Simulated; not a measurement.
System: CsEuCl3, space group P4mm.

```
Cs Eu Cl
1.0
     5.58800    0.00000    0.00000
     0.00000   11.17600    0.00000
     0.00000    5.58800    5.61900
Cs Eu Cl
2 2 6
Direct
  0.00000 0.00000 0.00000
  0.00000 0.50000 0.00000
  0.50000 0.99400 0.51200
  0.50000 0.49400 0.51200
  0.50000 0.76300 0.97400
  0.50000 0.26300 0.97400
  0.00000 0.00000 0.50000
  0.00000 0.50000 0.50000
  0.50000 0.75000 0.50000
  0.50000 0.25000 0.50000
```

Computed with an electronic-structure code: LDA with U = 6 eV on Eu f; plane-wave spin-polarised DFT, collinear, default PAW files, self-consistent single point. Run with cutoff 420 eV, 6×3×6 k-mesh, Fermi-Dirac occupations, smearing width 0.05 eV, search for lower states off, initial order antiferro q=(0,1/2,1/2) +-, supercell matrix ([1, 0, 0], [0, 2, 0], [0, 1, 1]), start orbitals atoms, PAW set soft 2, starting moments 0 0 7 -7 0 0 0 0 0 0 μB. Functional: LDA with U = 6 eV on Eu f. The cell is a database entry; whether it is the phase that this substance takes at low temperature was not checked, so the results belong to this structure alone. The program's own search for lower states was off in the run that this rests on. The 4f shell is half filled, so it carries no orbital moment to first order.

**Question.** Predict the site moment.

By Hund's rule a half-filled 4f shell holds seven parallel spins, so Eu carries about 7 μB. Opposed moments of equal size cancel, so the cell has no net moment. Symmetry leaves 5 kinds of site among the 10 atoms, and equivalent atoms carry values of equal size. Of the site moment by atom, the largest in size is 6.78 μB, on Eu3.

Site moment by atom:

| atom | site moment (μB) |
| --- | --- |
| Cs1 | 0.00 |
| Cs2 | 0.00 |
| Eu3 | 6.78 |
| Eu4 | -6.78 |
| Cl5 | 0.00 |
| Cl6 | 0.00 |
| Cl7 | -0.01 |
| Cl8 | 0.01 |
| Cl9 | 0.00 |
| Cl10 | 0.00 |

Run time: 61 s on 4 threads of Arm Neoverse V2, shared host (SCF, LDA+U, spin-polarised, CsEuCl3, 10 atoms, k-mesh 6×3×6, cutoff 420 eV).

[Logs and program files are shortened in this print: banners, set-up blocks, solver, clock and traceback lines can be left out without a mark of their own.]

[Logs are printed without paths, hosts, clocks, repeated set-up lines and the standing remarks that a program may print on its own settings, such as how far it seeks lower states.]

[Hosts, paths, dates, database ids (printed as entryN), source tags and the programs' standing remarks are cut or masked in the printed files.]

[Where a cell is said to come from a database of computed structures, the database is the Materials Project.]
